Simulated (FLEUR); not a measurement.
# Collinear magnetic orders of Gd2SeO2 with FLEUR, part 3 of 3

Aim: find out whether Gd2SeO2 carries moments, and which collinear order costs least.

FLEUR MaX-R8.1; PBE with U = 6.7 eV, J = 0.7 eV on Gd f; all-electron FLAPW, Dirac cores, scalar-relativistic bands.

So far, largest spin moment in the muffin-tin sphere (μB): step 2 (run 1 (ferro ++)) 7.00; step 3 (antiferromagnetic, start moments [7.0, -7.0, 0.0, 0.0, 0.0] μB) 7.01.

### 5. Spin–orbit coupling, moments along [001]

Level of this step: PBE with U = 6.7 eV, J = 0.7 eV on Gd f; all-electron FLAPW, Dirac cores, scalar-relativistic bands with spin-orbit coupling (FLEUR).

Spin–orbit coupling ties the spins to the lattice and lets orbital moments form.

A new self-consistent run of the start antiferro +-, with the moments along z. Here n_mmp_mat seeds f states of whole m by Hund's three rules.

Contents of inp.xml:

```
<?xml version="1.0" encoding="UTF-8" standalone="no"?>
<fleurInput fleurInputVersion="0.39">
   <comment>
      Gd2SeO2
   </comment>
   <calculationSetup>
      <cutoffs Kmax="4.0" Gmax="12.0" GmaxXC="12.0" numbands="164"/>
      <scfLoop itmax="130" minDistance="0.0001" maxIterBroyd="15" imix="Anderson" alpha="0.05" precondParam="0.0" spinf="2.0" sdNocoIR="T"/>
      <coreElectrons ctail="T" frcor="F" kcrel="0" coretail_lmax="0"/>
      <xcFunctional name="pbe" relativisticCorrections="F"/>
      <magnetism jspins="2"/>
      <soc l_soc="T" theta="0.0" phi="0.0" spav="F"/>
      <expertModes spex="0" secvar="F"/>
      <geometryOptimization l_f="F" forcealpha="1.0" forcemix="BFGS" epsdisp="0.00001" epsforce="0.00001"/>
      <ldaU l_linMix="F" mixParam="0.05" spinf="1.0"/>
   </calculationSetup>
   <cell>
      <bzIntegration valenceElectrons="64.0" mode="hist" fermiSmearingEnergy="0.00110248">
         <kPointListSelection listName="default-1"/>
         <xi:include xmlns:xi="http://www.w3.org/2001/XInclude" href="kpts.xml"> </xi:include>
      </bzIntegration>
      <xi:include xmlns:xi="http://www.w3.org/2001/XInclude" href="sym.xml"> </xi:include>
      <bulkLattice scale="1.0">
         <bravaisMatrix>
            <row-1>    7.3189092806135942    -0.0000000000188973     0.0000000000000000</row-1>
            <row-2>   -3.6594546403067971     6.3383613650155484     0.0000000000000000</row-2>
            <row-3>    0.0000000000000000     0.0000000000000000    12.9521828580083991</row-3>
         </bravaisMatrix>
      </bulkLattice>
   </cell>
   <atomSpecies>
      <species name="Gadolinium7.000" element="Gd" atomicNumber="64">
         <mtSphere radius="2.66" gridPoints="879" logIncrement="0.015"/>
         <atomicCutoffs lmax="10" lnonsphr="8"/>
         <electronConfig flipSpins="F">
            <coreConfig>(1s1/2) (2s1/2) (2p1/2) (2p3/2) (3s1/2) (3p1/2) (3p3/2) (4s1/2) (3d3/2) (3d5/2) (4p1/2) (4p3/2) (4d3/2) (4d5/2)</coreConfig>
            <valenceConfig>(5s1/2) (5p1/2) (5p3/2) (6s1/2) (4f5/2) (4f7/2) (5d3/2) (5d5/2)</valenceConfig>
            <stateOccupation state="(4f5/2)" spinUp="2.5" spinDown="0.5"/>
            <stateOccupation state="(4f7/2)" spinUp="4.0" spinDown="0.0"/>
            <stateOccupation state="(5d3/2)" spinUp="0.4" spinDown="0.0"/>
            <stateOccupation state="(5d5/2)" spinUp="0.6" spinDown="0.0"/>
         </electronConfig>
         <energyParameters s="6" p="6" d="5" f="4"/>
         <ldaU l="3" U="6.7" J="0.7" l_amf="F"/>
         <lo type="SCLO" l="0" n="5" eDeriv="0"/>
         <lo type="SCLO" l="1" n="5" eDeriv="0"/>
      </species>
      <species name="Gadolinium-7.000" element="Gd" atomicNumber="64">
         <mtSphere radius="2.66" gridPoints="879" logIncrement="0.015"/>
         <atomicCutoffs lmax="10" lnonsphr="8"/>
         <electronConfig flipSpins="F">
            <coreConfig>(1s1/2) (2s1/2) (2p1/2) (2p3/2) (3s1/2) (3p1/2) (3p3/2) (4s1/2) (3d3/2) (3d5/2) (4p1/2) (4p3/2) (4d3/2) (4d5/2)</coreConfig>
            <valenceConfig>(5s1/2) (5p1/2) (5p3/2) (6s1/2) (4f5/2) (4f7/2) (5d3/2) (5d5/2)</valenceConfig>
            <stateOccupation state="(4f5/2)" spinUp="0.5" spinDown="2.5"/>
            <stateOccupation state="(4f7/2)" spinUp="0.0" spinDown="4.0"/>
            <stateOccupation state="(5d3/2)" spinUp="0.0" spinDown="0.4"/>
            <stateOccupation state="(5d5/2)" spinUp="0.0" spinDown="0.6"/>
         </electronConfig>
         <energyParameters s="6" p="6" d="5" f="4"/>
         <ldaU l="3" U="6.7" J="0.7" l_amf="F"/>
         <lo type="SCLO" l="0" n="5" eDeriv="0"/>
         <lo type="SCLO" l="1" n="5" eDeriv="0"/>
      </species>
      <species name="Selenium (Se)" element="Se" atomicNumber="34">
         <mtSphere radius="2.8" gridPoints="925" logIncrement="0.014"/>
         <atomicCutoffs lmax="10" lnonsphr="8"/>
         <electronConfig flipSpins="F">
            <coreConfig>(1s1/2) (2s1/2) (2p1/2) (2p3/2) (3s1/2) (3p1/2) (3p3/2)</coreConfig>
            <valenceConfig>(4s1/2) (3d3/2) (3d5/2) (4p1/2) (4p3/2)</valenceConfig>
            <stateOccupation state="(4p1/2)" spinUp="0.666667" spinDown="0.666667"/>
            <stateOccupation state="(4p3/2)" spinUp="1.333333" spinDown="1.333333"/>
         </electronConfig>
         <energyParameters s="4" p="4" d="3" f="4"/>
      </species>
      <species name="Oxygen (O)" element="O" atomicNumber="8">
         <mtSphere radius="1.5" gridPoints="497" logIncrement="0.021"/>
         <atomicCutoffs lmax="6" lnonsphr="4"/>
         <electronConfig flipSpins="F">
            <coreConfig>(1s1/2)</coreConfig>
            <valenceConfig>(2s1/2) (2p1/2) (2p3/2)</valenceConfig>
            <stateOccupation state="(2p1/2)" spinUp="0.666667" spinDown="0.666667"/>
            <stateOccupation state="(2p3/2)" spinUp="1.333333" spinDown="1.333333"/>
         </electronConfig>
         <energyParameters s="2" p="2" d="3" f="4"/>
      </species>
   </atomSpecies>
   <atomGroups>
      <atomGroup species="Gadolinium7.000">
         <relPos label="                   1">1.000/3.000 -1.000/3.000 .2900000000</relPos>
         <force calculate="T" relaxXYZ="TTT"/>
      </atomGroup>
      <atomGroup species="Gadolinium-7.000">
         <relPos label="                   2">-1.000/3.000 1.000/3.000 -.2900000000</relPos>
         <force calculate="T" relaxXYZ="TTT"/>
      </atomGroup>
      <atomGroup species="Selenium (Se)">
         <relPos label="                   3">.0000000000 .0000000000 .0000000000</relPos>
         <force calculate="T" relaxXYZ="TTT"/>
      </atomGroup>
      <atomGroup species="Oxygen (O)">
         <relPos label="                   4">1.000/3.000 -1.000/3.000 -.3800000000</relPos>
         <force calculate="T" relaxXYZ="TTT"/>
      </atomGroup>
      <atomGroup species="Oxygen (O)">
         <relPos label="                   5">-1.000/3.000 1.000/3.000 .3800000000</relPos>
         <force calculate="T" relaxXYZ="TTT"/>
      </atomGroup>
   </atomGroups>
   <output dos="F" band="F" slice="F">
      <bandDOS minEnergy="-.5*Htr" maxEnergy="0.5*Htr" sigma="0.015" storeEVData="T"/>
      <plotting iplot="0" polar="F">
         <plot TwoD="T" vec1="  1.0  0.0  0.0" vec2="  0.0  1.0  0.0" vec3="  0.0  0.0  1.0" zero="  0.0  0.0  0.0" file="plot"/>
      </plotting>
      <moessbauerParams electricFieldGradient="F" isomerShift="F" coreHyperfine="F" valenceHyperfine="F"/>
   </output>
</fleurInput>
```

Contents of crystal.txt:

```
Gd2SeO2
&input film=F cartesian=F /
3.87300000002  -0.00000000001  0.00000000000
-1.93650000001  3.35411638888  0.00000000000
0.00000000000  0.00000000000  6.85400000000
1.8897261246
1.0 1.0 1.0

5
64 0.33333333333  0.66666666667  0.29000000000 : 7.000
64 0.66666666667  0.33333333333  0.71000000000 : -7.000
34 0.00000000000  0.00000000000  0.00000000000
8 0.33333333333  0.66666666667  0.62000000000
8 0.66666666667  0.33333333333  0.38000000000

&soc 0.0000000 0.0000000 /
&kpt div1=6 div2=6 div3=6 gamma=T /
```

Started as:

```
$ OMP_NUM_THREADS=1 inpgen -f crystal.txt > inpgen.log  # inp.xml is then edited as shown
$ OMP_NUM_THREADS=1 mpirun -n 4 fleur_MPI > fleur.log
```

The log of the run:

```text
[banner, memory and clock lines left out]
Welcome to FLEUR        (www.flapw.de)
      MaX-Release 8.1          (www.max-centre.eu)

 ========== k-point set info ==========
 Selected k-point list: default-1
 k-point list type: mesh
 6 x 6 x 6
 Number of k points: 84

 [... set-up left out ...]
 Iteration:     1   Distance:      23.44970387 me/bohr^3
 Iteration:     2   Distance:      22.46705680 me/bohr^3
 Iteration:     3   Distance:      15.74136262 me/bohr^3
 Iteration:     4   Distance:      13.62200932 me/bohr^3
 Iteration:     5   Distance:       2.59465212 me/bohr^3
 Iteration:     6   Distance:       0.97483435 me/bohr^3
 Iteration:     7   Distance:       0.78542929 me/bohr^3
 Iteration:     8   Distance:       0.30165838 me/bohr^3
 Iteration:     9   Distance:       0.27206426 me/bohr^3
 Iteration:    10   Distance:       0.05878782 me/bohr^3
 Iteration:    11   Distance:       0.02292989 me/bohr^3
 Iteration:    12   Distance:       0.03223932 me/bohr^3
 Iteration:    13   Distance:       0.01204357 me/bohr^3
 Iteration:    14   Distance:       0.01062154 me/bohr^3
 Iteration:    15   Distance:       0.00259634 me/bohr^3
 Iteration:    16   Distance:       0.00230156 me/bohr^3
 Iteration:    17   Distance:       0.00186586 me/bohr^3
 Iteration:    18   Distance:       0.00053710 me/bohr^3
 Iteration:    19   Distance:       0.00027609 me/bohr^3
 Iteration:    20   Distance:       0.00012803 me/bohr^3
 Iteration:    21   Distance:       0.00011335 me/bohr^3
 Iteration:    22   Distance:       0.00002547 me/bohr^3

 ********************************************************************
 Run finished successfully
 Stop message:
   all done
 ********************************************************************

--- out.xml (last complete iteration) ---
<iteration numberForCurrentRun="   22" overallNumber="   22">
         [... left out ...]
         <bandgap value="2.3705982581" units="eV"/>
         <sumValenceSingleParticleEnergies value="-20.0580560094" units="Htr"/>
         <FermiEnergy value="0.3250068551" units="Htr"/>
         [... left out ...]
         <magneticMomentsInMTSpheres units="muBohr">
            <globalMagMoment atomType="1" vec="0.00000   0.00000   7.00172"/>
            <globalMagMoment atomType="2" vec="0.00000   0.00000  -7.00172"/>
            <globalMagMoment atomType="3" vec="0.00000   0.00000   0.00000"/>
            <globalMagMoment atomType="4" vec="0.00000   0.00000   0.01630"/>
            <globalMagMoment atomType="5" vec="0.00000   0.00000  -0.01631"/>
         </magneticMomentsInMTSpheres>
         <orbitalMomentsInMTSpheres units="muBohr">
            <globalMagMoment atomType="1" vec="0.00000   0.00000   0.00316"/>
            <globalMagMoment atomType="2" vec="0.00000   0.00000  -0.00316"/>
            <globalMagMoment atomType="3" vec="0.00000   0.00000   0.00000"/>
            <globalMagMoment atomType="4" vec="0.00000   0.00000   0.00013"/>
            <globalMagMoment atomType="5" vec="0.00000   0.00000  -0.00013"/>
         </orbitalMomentsInMTSpheres>
         [... left out ...]
         <totalEnergy value="   -25142.2571632215" units="Htr">
            <sumOfEigenvalues value="   -15354.3064476032">
               <coreElectrons value="-15334.2483915938"/>
               <valenceElectrons value="-20.0580560094"/>
            </sumOfEigenvalues>
         [... left out ...]
            <freeEnergy value="-25142.2571632215"/>
            <extrapolationTo0K value="-25142.2571632215"/>
         </totalEnergy>
         [... left out ...]
         <ldaUDensityMatrixConvergence>
            <distance spin="1" distance="0.000001"/>
            <distance spin="2" distance="0.000001"/>
         </ldaUDensityMatrixConvergence>
         <densityConvergence units="me/bohr^3">
            <chargeDensity spin="1" distance="0.0000175158"/>
            <chargeDensity spin="2" distance="0.0000175156"/>
            <overallChargeDensity distance="0.0000254671"/>
            <spinDensity distance="0.0000240547"/>
         </densityConvergence>
      </iteration>
```

Run time: 5.7 min. Hardware: 4 MPI ranks of AMD EPYC 9R45, shared host; peak memory 1.2 GiB.

Spin moment in the muffin-tin sphere by atom:

```tsv
atom	spin moment in the muffin-tin sphere (μB)
Gd1	7.00
Gd2	-7.00
Se3	0.00
O4	0.02
O5	-0.02
```

Read from the output:

```
free energy                                                       : -684155.6708 eV
program's band gap on this mesh (in a metal only a level spacing) : 2.371 eV
magnetization                                                     : 0 μB
final state                                                       : antiferromagnetic
orbital moment along the spin                                     : 0 μB
```

Orbital moment in the sphere, along the spin axis by atom:

```tsv
atom	orbital moment in the sphere, along the spin axis (μB)
Gd1	0.0032
Gd2	-0.0032
Se3	0.0000
O4	0.0001
O5	-0.0001
```

### 6. Outcome

| Item | Value |
| --- | --- |
| lowest state found | antiferromagnetic (typed antiferro +-) |
| largest site spin moment | 7.01 μB |
| next finished state | ferromagnetic, 2.45 meV a seeded atom higher |
| orbital moment on the atom of largest spin, along its spin (spin–orbit run) | 0.00316 μB |
| spin plus orbital moment | Gd 7.00 μB |

In words: The lowest state found is antiferromagnetic, reached from the start antiferro +-, with moments up to 7.01 μB. The two lowest states lie so close that the mesh, the functional or spin–orbit coupling could swap them. The shell is near half filling, where Hund's rules give no orbital moment. This is the lowest of 2 finished starts, no proof of the ground state. The f shell is half filled, so the spin-only picture is fair.

[Logs and program files are shortened in this print: banners, set-up blocks, solver, clock and traceback lines can be left out without a mark of their own.]

[Logs are printed without paths, hosts, clocks, repeated set-up lines and the standing remarks that a program may print on its own settings, such as how far it seeks lower states.]

[Hosts, paths, dates, database ids (printed as entryN), source tags and the programs' standing remarks are cut or masked in the printed files.]

[Where a cell is said to come from a database of computed structures, the database is the Materials Project.]
